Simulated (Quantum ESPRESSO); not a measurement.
# B K ELNES/XANES of Be2B (Fm-3m) from DFT, part 2 of 3

What does one-electron theory with a core hole give for the B K edge of Be2B (Fm-3m)?

Quantum ESPRESSO 7.5; X-ray absorption near-edge structure, plane-wave PAW LDA, one-electron final states by a Lanczos continued fraction.

So far. Step 2 (Ground state of the crystal): The mesh shows no gap, so the system is treated as a metal and the core electron is put at the Fermi level (neutral cell). Step 3 (Spectrum without a core hole, B atom 1): Main maxima below 24 eV (height): 0.7 eV (0.84), 10.8 eV (1.28), 12.6 eV (1.51), 13.9 eV (2.24), 15.4 eV (2.62), 17.2 eV (1.37) and 19.8 eV (1.36). A K edge sees empty p states on the absorber.

### Step 6. The atom with a core hole

Level of this step: all-electron atom with a core hole and its PAW potential, LDA, scalar-relativistic (Quantum ESPRESSO).

The frozen core must hold the hole, so the absorber gets a data set of its own.

Contents of B.lda-n-kjpaw-1sch.ld1.in:

```
&input
   title='B', zed=5., rel=1, iswitch=3, dft='PZ',
   config='1s1 2s2 2p1'
/
&inputp
   file_pseudopw='B.lda-n-kjpaw-1sch.UPF', author='',
   lpaw=.true.,
   pseudotype=3,
   lloc=-1,
   rcloc=1.2,
   which_augfun='PSQ',
   rmatch_augfun_nc=.true.,
   nlcc=.true.,
   new_core_ps=.true.,
   rcore=0.9,
   tm=.true.,
   zval=4,
   lgipaw_reconstruction=.true., use_paw_as_gipaw=.true.
/
4
2S  1  0  2.00  0.00  1.00  1.20  0.0
2S  1  0  0.00  3.00  1.00  1.20  0.0
2P  2  1  1.00  0.00  1.00  1.40  0.0
2P  2  1  0.00  1.50  1.00  1.40  0.0
```

Launch:

```sh
$ ld1.x < B.lda-n-kjpaw-1sch.ld1.in > B.lda-n-kjpaw-1sch.ld1.out
```

Log:

```text
     [... banner and references ...]
PAW data will be used for GIPAW calculation
     --------------------------- All-electron run ----------------------------

     B
     scalar relativistic calculation

     atomic number is  5.00
     dft =PZ   lsd =0 sic =0 latt =0  beta=0.20 tr2=1.0E-14
     Exchange-correlation= PZ
                           (   1   1   0   0   0   0   0)
     mesh =1059 r(mesh) = 101.04461 a.u. xmin = -7.00 dx = 0.01250
     1 Ry =  13.60569312 eV, c = 137.03599908

     n l     nl                  e(Ry)          e(Ha)          e(eV)
     1 0     1S 1( 1.00)       -17.0535        -8.5268      -232.0250
     2 0     2S 1( 2.00)        -1.7293        -0.8647       -23.5289
     2 1     2P 1( 1.00)        -1.3076        -0.6538       -17.7905

     final scf error:  4.4E-15 reached in  26 iterations

     Etot =     -33.644647 Ry,     -16.822323 Ha,    -457.758739 eV

     Ekin =      33.384661 Ry,      16.692330 Ha,     454.221450 eV
     Encl =     -75.747312 Ry,     -37.873656 Ha,   -1030.594678 eV
     Eh   =      13.238966 Ry,       6.619483 Ha,     180.125302 eV
     Exc  =      -4.520961 Ry,      -2.260481 Ha,     -61.510813 eV

     normalization and overlap integrals

     s(1S/1S) =  1.000000  <r> =   0.3121  <r2> =    0.1312  r(max) =   0.2051
     s(1S/2S) = -0.000100
     s(2S/2S) =  1.000000  <r> =   1.5801  <r2> =    2.9664  r(max) =   1.2720
     s(2P/2P) =  1.000000  <r> =   1.4946  <r2> =    2.7870  r(max) =   1.1086

     ------------------------ End of All-electron run ------------------------

     --------------------- Generating PAW atomic setup --------------------

      Generating local potential from pseudized AE potential:
      Matching radius rcloc =   1.2000

[...]
(   1   1   0   0   0   0   0)
     mesh =1059 r(mesh) = 101.04461 a.u. xmin = -7.00 dx = 0.01250
     1 Ry =  13.60569312 eV, c = 137.03599908

     n l     nl                  e(Ry)          e(Ha)          e(eV)
[...]
final scf error:  4.4E-15 reached in  26 iterations

     Etot =     -33.644647 Ry,     -16.822323 Ha,    -457.758739 eV

     Ekin =      33.384661 Ry,      16.692330 Ha,     454.221450 eV
     Encl =     -75.747312 Ry,     -37.873656 Ha,   -1030.594678 eV
     Eh   =      13.238966 Ry,       6.619483 Ha,     180.125302 eV
     Exc  =      -4.520961 Ry,      -2.260481 Ha,     -61.510813 eV

     normalization and overlap integrals

     s(1S/1S) =  1.000000  <r> =   0.3121  <r2> =    0.1312  r(max) =   0.2051
     s(1S/2S) = -0.000100
     s(2S/2S) =  1.000000  <r> =   1.5801  <r2> =    2.9664  r(max) =   1.2720
     s(2P/2P) =  1.000000  <r> =   1.4946  <r2> =    2.7870  r(max) =   1.1086

     ------------------------ End of All-electron run ------------------------

     ---------------------- Testing the pseudopotential ----------------------

     B
     scalar relativistic calculation

     atomic number is  5.00   valence charge is  4.00
     dft = SLA  PZ   NOGX NOGC   lsd =0 sic =0 latt =0  beta=0.20 tr2=1.0E-14
     mesh =1059 r(mesh) = 101.04461 xmin = -7.00 dx = 0.01250

     n l     nl             e AE (Ry)        e PS (Ry)    De AE-PS (Ry)
     1 0     2S   1( 2.00)       -1.72934       -1.72935        0.00001
     2 1     2P   1( 1.00)       -1.30758       -1.30759        0.00001

     eps = 4.6E-15  iter =  3

     Etot =     -33.644647 Ry,     -16.822323 Ha,    -457.758739 eV
     Etotps =   -11.680804 Ry,      -5.840402 Ha,    -158.925428 eV

     Ekin =       9.799723 Ry,       4.899861 Ha,     133.332021 eV
     Encl =     -22.224941 Ry,     -11.112471 Ha,    -302.385734 eV
     Ehrt =       5.265375 Ry,       2.632687 Ha,      71.639073 eV
     Ecxc =      -4.520960 Ry,      -2.260480 Ha,     -61.510788 eV
     (Ecc =      -0.176193 Ry,      -0.088096 Ha,      -2.397224 eV)

     ---------------------- End of pseudopotential test ----------------------
```

It took 0.76 s on 1 MPI rank of Intel Xeon Platinum 8488C (Sapphire Rapids), shared host; peak memory 0.13 GiB.

### Step 7. Supercell with XCH, B atom 1

The holes are 5.7 Å apart. The excited electron is kept in the cell, where it fills the lowest empty states and screens the hole.

Contents of scf.in:

```
&control
   calculation='scf', prefix='x', pseudo_dir='../pp', outdir='tmp', tprnfor=.true.
/
&system
   ibrav=0, nat=18, ntyp=3, nbnd=27
   ecutwfc=57, ecutrho=350
   occupations='smearing', smearing='mv', degauss=0.015
/
&electrons
   conv_thr=1.8e-07, electron_maxstep=120
   mixing_beta=0.5
/
ATOMIC_SPECIES
B0 1.0 B.lda-n-kjpaw-1sch.UPF
B 1.0 B.lda-n-kjpaw.UPF
Be 1.0 Be.lda-n-kjpaw.UPF
CELL_PARAMETERS angstrom
  2.33500000 4.67000000 2.33500000
  4.67000000 -2.33500000 -2.33500000
  -2.33500000 4.67000000 -2.33500000
ATOMIC_POSITIONS crystal
B0   0.00000000 0.00000000 0.00000000
B    0.50000000 0.33333333 0.16666667
B    0.00000000 0.66666667 0.33333333
B    0.00000000 0.33333333 0.66666667
B    0.50000000 0.66666667 0.83333333
B    0.50000000 0.00000000 0.50000000
Be   0.12500000 0.00000000 0.62500000
Be   0.62500000 0.33333333 0.79166667
Be   0.12500000 0.66666667 0.95833333
Be   0.12500000 0.33333333 0.29166667
Be   0.62500000 0.66666667 0.45833333
Be   0.62500000 0.00000000 0.12500000
Be   0.37500000 0.00000000 0.87500000
Be   0.87500000 0.33333333 0.04166667
Be   0.37500000 0.66666667 0.20833333
Be   0.37500000 0.33333333 0.54166667
Be   0.87500000 0.66666667 0.70833333
Be   0.87500000 0.00000000 0.37500000
K_POINTS automatic
5 5 5 0 0 0
```

Launch:

```sh
$ OMP_NUM_THREADS=1 mpirun --oversubscribe --bind-to none -np 4 pw.x -nk 4 -in scf.in > scf.out
```

Log:

```text
     [... banner and references ...]
[banner, memory and clock lines left out]
using ibrav=0 with symmetry is DISCOURAGED, use correct ibrav instead

     G-vector sticks info

     bravais-lattice index     =            0
     lattice parameter (alat)  =      10.8084  a.u.
     unit-cell volume          =    1030.9521 (a.u.)^3
     number of atoms/cell      =           18
     number of atomic types    =            3
     number of electrons       =        43.00
     number of Kohn-Sham states=           27
     kinetic-energy cutoff     =      57.0000  Ry
     charge density cutoff     =     350.0000  Ry
     scf convergence threshold =      1.8E-07
     mixing beta               =       0.5000
     number of iterations used =            8  plain     mixing
     Exchange-correlation= SLA  PZ   NOGX NOGC
                           (   1   1   0   0   0   0   0)

     celldm(1)=  10.808399  celldm(2)=   0.000000  celldm(3)=   0.000000
     celldm(4)=   0.000000  celldm(5)=   0.000000  celldm(6)=   0.000000

     crystal axes: (cart. coord. in units of alat)
               a(1) = (   0.408248   0.816497   0.408248 )
               a(2) = (   0.816497  -0.408248  -0.408248 )
               a(3) = (  -0.408248   0.816497  -0.408248 )

     reciprocal axes: (cart. coord. in units 2 pi/alat)
               b(1) = (  0.612372  0.612372  0.612372 )
               b(2) = (  0.816497  0.000000 -0.816497 )
               b(3) = ( -0.204124  0.612372 -1.020621 )

     ../pp/B.lda-n-kjpaw-1sch.UPF
     Pseudo is Projector augmented-wave + core cor, Zval =  4.0
     Shape of augmentation charge: PSQ
     Using radial grid of 1059 points,  4 beta functions with:
[...]
estimated scf accuracy    <       0.00000031 Ry

     iteration # 16     ecut=    57.00 Ry     beta= 0.50
     Davidson diagonalization with overlap
     ethr =  4.24E-10,  avg # of iterations =  2.4

     negative rho (up, down):  2.670E-05 0.000E+00

     End of self-consistent calculation

          k = 0.0000 0.0000 0.0000 (  7415 PWs)   bands (ev):

    -5.0014  -2.3143  -1.2771  -0.7937  -0.7416  -0.6909  -0.2711   0.6647
     1.0059   1.0929   1.3406   1.9966   2.3874   3.0435   3.3881   3.5893
     4.0558   4.5510   4.9988   6.3399   6.3526   8.3420   8.3866   8.4090
    10.3956  10.3958  10.3999

     [... bands of 38 further k-points ...]

     the Fermi energy is     6.0897 ev

!    total energy              =    -145.53056179 Ry
     total all-electron energy =      -632.010214 Ry
     estimated scf accuracy    <          1.1E-09 Ry
     smearing contrib. (-TS)   =       0.00046428 Ry
     internal energy E=F+TS    =    -145.53102607 Ry

     The total energy is F=E-TS. E is the sum of the following terms:
     one-electron contribution =      34.57360012 Ry
     hartree contribution      =       5.13363497 Ry
     xc contribution           =     -37.40565045 Ry
     ewald contribution        =     -76.13307353 Ry
     one-center paw contrib.   =     -71.69953719 Ry

     convergence has been achieved in  16 iterations

     negative rho (up, down):  2.670E-05 0.000E+00

     Forces acting on atoms (cartesian axes, Ry/au):

     atom    1 type  1   force =     0.00000000    0.00000000    0.00000000
     atom    2 type  2   force =     0.00051250    0.00000000   -0.00051250
     atom    3 type  2   force =     0.00093302    0.00000000   -0.00093302
[...]
atom   17 type  3   force =     0.01233516    0.01075696   -0.00796534
     atom   18 type  3   force =     0.01221987   -0.00634571    0.01221987

     Total force =     0.052836     Total SCF correction =     0.000013

     XML data file, charge density, pseudopotentials, collected wavefunctions
```

Wall time 69 s (4 MPI ranks); peak memory 0.19 GiB.

Energy with the hole: -8598.937 eV, cores included.

### Step 8. Spectrum with XCH, B atom 1

The Lanczos recursion gives the spectrum without computing empty bands; each polarisation needs a run of its own on the full k mesh. xe0 is set between filled and empty states, and states below it are cut, here at the Fermi level, which holds the excited electron. The file of filecore holds the core orbital, taken from the hole-free data set.

Contents of xspectra.in:

```
&input_xspectra
   calculation='xanes_dipole', edge='K'
   prefix='x', outdir='tmp', xiabs=1, xe0=6.0897
   xonly_plot=.false., x_save_file='xanes.sav'
   xniter=3000, xcheck_conv=20, xerror=0.005
   xcoordcrys=.false., xepsilon(1)=1, xepsilon(2)=0, xepsilon(3)=0
/
&plot
   xnepoint=413, xemin=-10, xemax=45, terminator=.true., cut_occ_states=.true.
   xgamma=0.4
/
&pseudos
   filecore='../B.wfc'
/
&cut_occ
   cut_desmooth=0.1, cut_stepl=0.05, cut_stepu=0.05, cut_ierror=1e-5
/
6 6 6 0 0 0
```

xspectra_1.in, as its differences from xspectra.in of step 8:

```diff
@@ -5,3 +5,3 @@
    xniter=3000, xcheck_conv=20, xerror=0.005
-   xcoordcrys=.false., xepsilon(1)=1, xepsilon(2)=0, xepsilon(3)=0
+   xcoordcrys=.false., xepsilon(1)=0, xepsilon(2)=1, xepsilon(3)=0
 /
```

Launch:

```sh
$ OMP_NUM_THREADS=1 mpirun --oversubscribe --bind-to none -np 4 xspectra.x -nk 4 -in xspectra.in > xspectra.out
```

Log:

```text
     [... banner and references ...]
Reading input_file

     calculation: xanes_dipole

     xepsilon  [cartesian coordinates]:   1.000000   0.000000   0.000000

     xonly_plot: FALSE
        => complete calculation: Lanczos + spectrum plot

     filecore (core-wavefunction file): ../B.wfc

     main plot parameters:
        cut_occ_states: TRUE
        gamma_mode:  constant
        -> using xgamma [eV]:  0.40
        xemin [eV]: -10.00
        xemax [eV]:  45.00
        xnepoint:  413
        xe0 [eV]:   6.089700 (energy zero read in input file)

     WARNING: variable ef_r is obsolete

                      Reading SCF save directory: x.save

     tmp/x.save/

     Exchange-correlation= PZ
                           (   1   1   0   0   0   0   0)

     G-vector sticks info

     negative rho (up, down):  2.670E-05 0.000E+00

                           Getting the Fermi energy

     From SCF save directory:
        ehomo [eV]:    6.4321 (highest occupied level)
        elumo [eV]:    6.4564 (lowest occupied level)
        ef    [eV]:    6.4321

     -> ef (in eV) will be written in x_save_file

                           Energy zero of the spectrum

     -> ef will NOT be used as energy zero of the spectrum
       (because xe0 read in input file)

     G-vector sticks info

     bravais-lattice index     =            0
     lattice parameter (alat)  =      10.8084  a.u.
     unit-cell volume          =    1030.9521 (a.u.)^3
     number of atoms/cell      =           18
     number of atomic types    =            3
     number of electrons       =        43.00
     number of Kohn-Sham states=           27
     kinetic-energy cutoff     =      57.0000  Ry
     charge density cutoff     =     350.0000  Ry
     Exchange-correlation= PZ
                           (   1   1   0   0   0   0   0)

     celldm(1)=  10.808399  celldm(2)=   0.000000  celldm(3)=   0.000000
     celldm(4)=   0.000000  celldm(5)=   0.000000  celldm(6)=   0.000000

     crystal axes: (cart. coord. in units of alat)
               a(1) = (   0.408248   0.816497   0.408248 )
               a(2) = (   0.816497  -0.408248  -0.408248 )
               a(3) = (  -0.408248   0.816497  -0.408248 )

     reciprocal axes: (cart. coord. in units 2 pi/alat)
               b(1) = (  0.612372  0.612372  0.612372 )
               b(2) = (  0.816497  0.000000 -0.816497 )
               b(3) = ( -0.204124  0.612372 -1.020621 )

     ../pp/B.lda-n-kjpaw-1sch.UPF
     Pseudo is Projector augmented-wave + core cor, Zval =  4.0
     Shape of augmentation charge: PSQ
     Using radial grid of 1059 points,  4 beta functions with:
                l(1) =   0
                l(2) =   0
                l(3) =   1
                l(4) =   1
     Q(r) pseudized with 0 coefficients

     ../pp/B.lda-n-kjpaw.UPF
     Pseudo is Projector augmented-wave + core cor, Zval =  3.0
     Shape of augmentation charge: PSQ
     Using radial grid of 1059 points,  4 beta functions with:
                l(1) =   0
                l(2) =   0
                l(3) =   1
                l(4) =   1
     Q(r) pseudized with 0 coefficients

     PseudoPot. #3 for Be:     Pseudo is Projector augmented-wave + core cor, Zval =  2.0

     atomic species   valence    mass     pseudopotential
     B0                4.00     1.00000     B ( 1.00)
     B                 3.00     1.00000     B ( 1.00)
     Be                2.00     1.00000     Be( 1.00)

      4 Sym. Ops., with inversion, found

   Cartesian axes

     site n.     atom                  positions (alat units)
         1        B0     tau(   1) = (   0.0000000   0.0000000   0.0000000  )
         2        B      tau(   2) = (   0.4082483   0.4082483   0.0000000  )
         3        B      tau(   3) = (   0.4082483  -0.0000000  -0.4082483  )
         4        B      tau(   4) = (  -0.0000000   0.4082483  -0.4082483  )
         5        B      tau(   5) = (   0.4082483   0.8164966  -0.4082483  )
         6        B      tau(   6) = (   0.0000000   0.8164966   0.0000000  )
[...]
16        Be     tau(  16) = (   0.2041241   0.6123724  -0.2041241  )
        17        Be     tau(  17) = (   0.6123724   1.0206207  -0.2041241  )
        18        Be     tau(  18) = (   0.2041241   1.0206207   0.2041241  )

     number of k points=   216  Marzari-Vanderbilt smearing, width (Ry)=  0.0150

     Number of k-points >= 100: set verbosity='high' to print them.

     Dense  grid:   113895 G-vectors     FFT dimensions: (  72,  72,  72)

     Smooth grid:    59757 G-vectors     FFT dimensions: (  54,  54,  54)

     The potential is recalculated from file :
     tmp/x.save/charge-density

     negative rho (up, down):  2.670E-05 0.000E+00
     Starting wfcs are   72 atomic wfcs
     Checking if some PAW data can be deallocated...

               Reading core wavefunction file for the absorbing atom

     ../B.wfc successfully read

                              Attributing the PAW radii
                     for the absorbing atom [units: Bohr radius]

        PAW proj 1: r_paw(l= 0)= 1.80  (1.5*r_cut)
        PAW proj 2: r_paw(l= 0)= 1.80  (1.5*r_cut)
        PAW proj 3: r_paw(l= 1)= 2.10  (1.5*r_cut)
        PAW proj 4: r_paw(l= 1)= 2.10  (1.5*r_cut)

        NB: The calculation will not necessary use all these r_paw values.
            - For a edge in the electric-dipole approximation,
              only the r_paw(l=1) values are used.
            - For a K edge in the electric-quadrupole approximation,
              only the r_paw(l=2) values are used.

            - For a L2 or L3 edge in the electric-quadrupole approximation,

              all projectors (s, p and d) are used.

                          Starting XANES calculation
                     in the electric dipole approximation

     Method of calculation based on the Lanczos recursion algorithm
        - STEP 1: Construction of a kpoint-dependent Lanczos basis,
          in which the Hamiltonian is tridiagonal (each 'iter'
          corresponds to the calculation of one more Lanczos vector)
        - STEP 2: Calculation of the cross-section as a continued fraction
          averaged over the k-points.

     ... Begin STEP 1 ...

        Radial transition matrix element(s) used in the calculation of the
        initial vector of the Lanczos basis (|tilde{phi}_abs> normalized)
        | For PAW proj. (l=1) #1: radial matrix element =   0.300745362
        | For PAW proj. (l=1) #2: radial matrix element =   0.371558985

NB: the    54 k-point are not all listed below because npool=  4
        |-------------------------------------------------------------
        ! k-point #     1:  ( 0.0000,  0.0000,  0.0000),  0.0093,   1
        |-------------------------------------------------------------
 okvan= T
        |   Norm of the initial Lanczos vector: 0.20578098E+00
        |   Estimated error at iter     20:   1.00488796
        |   Estimated error at iter     40:   0.41959697
        |   Estimated error at iter     60:   0.27696343
        |   Estimated error at iter     80:   0.22772866
        |   Estimated error at iter    100:   0.09457238
[...]
!   => CONVERGED at iter    340 with error=  0.00222583
        |-------------------------------------------------------------
        ! k-point #     2:  (-0.0340,  0.1021, -0.1701),  0.0093,   1
        |-------------------------------------------------------------
 okvan= T
        |   Norm of the initial Lanczos vector: 0.20578138E+00
[...]
!   => CONVERGED at iter    380 with error=  0.00442173
        |-------------------------------------------------------------
     [... 51 further k-points ...]
        ! k-point #    54:  ( 0.2041,  0.6124, -1.0206),  0.0093,   1
        |-------------------------------------------------------------
 okvan= T
        |   Norm of the initial Lanczos vector: 0.20578181E+00
[...]
|   Estimated error at iter    360:   0.01103899
        |   Estimated error at iter    380:   0.01173512
        |   Estimated error at iter    400:   0.01293932
        !   => CONVERGED at iter    420 with error=  0.00426195

     Results of STEP 1 successfully written in x_save_file
     x_save_file name:
     ->  xanes.sav
     x_save_file version:  2

     ... End STEP 1 ...

     ... Begin STEP 2 ...

     The spectrum is calculated using the following parameters:
        xe0 [eV]:    6.0897
        the occupied states are elimintate from the spectrum
        xemin [eV]: -10.00
        xemax [eV]:  45.00
        xnepoint:  413
        constant broadening parameter [eV]:    0.400
        Core level energy [eV]:  -188.0
         (from electron binding energy of neutral atoms in X-ray data booklet)

     Cross-section successfully written in xanes.dat

     ... End STEP 2 ...

                                END JOB XSpectra
```

Wall time 6.1 min (4 MPI ranks); peak memory 0.14 GiB.

The B K spectrum, B atom 1, excited-electron core hole (neutral cell) (energy from the energy zero of the input (xe0, at the border of filled and empty states); intensity scaled to a mean of 1 over the first 20 eV; the points at xe0, where the cut of filled states can leave a spike, are interpolated):

```
E (eV)  intensity
  -2.0       0.04
  -1.0       0.10
   0.0       0.47
   1.0       0.53
   2.0       0.33
   3.0       0.14
   4.0       0.23
   5.0       0.71
   6.0       1.14
   7.0       0.97
   8.0       1.30
   9.0       1.63
  10.0       1.98
  11.0       1.66
  12.0       1.86
  13.0       1.73
  14.0       1.42
  15.0       1.21
  16.0       0.63
  17.0       0.76
  18.0       0.38
  19.0       0.70
  20.0       0.47
  21.0       0.24
  22.0       0.29
  23.0       0.53
  24.0       0.72
  25.0       0.69
  26.0       0.56
  27.0       0.48
  28.0       0.35
  29.0       0.30
  30.0       0.37
  31.0       0.45
  32.0       0.70
```

Main maxima below 24 eV (height): 0.4 eV (0.64), 6.2 eV (1.15), 9.9 eV (2.00), 12.3 eV (1.89), 17.0 eV (0.76) and 19.4 eV (0.86). 

The total-energy difference is 189.07 eV. One term is added: -5.56 eV, since the hole is spin-paired here and a spin-polarised one costs that much less in the free atom (computed apart). The photon energy is then 183.51 eV. The functional leaves an error in such absolute values: in the free atom LDA prices this hole 2.2 eV below PBE (computed apart), and PBE is itself good to a few eV.

[end of part 2 of 3]

[Banner, clock and machine lines of the logs are left out without a mark of their own.]

[Logs are printed without paths, hosts, clocks, repeated set-up lines and the standing remarks that a program may print on its own settings, such as how far it seeks lower states.]

[Hosts, paths, dates, database ids (printed as entryN), source tags and the programs' standing remarks are cut or masked in the printed files.]

[Lists of maxima count a maximum above −3 eV only where it reaches 4 % of the highest in the window and stands out from its surroundings by 2 % of it (1.5 % where it reaches 55 %); shoulders and weaker maxima are passed over, and of the rest the first, up to two pre-edge ones and the few strongest are named.]
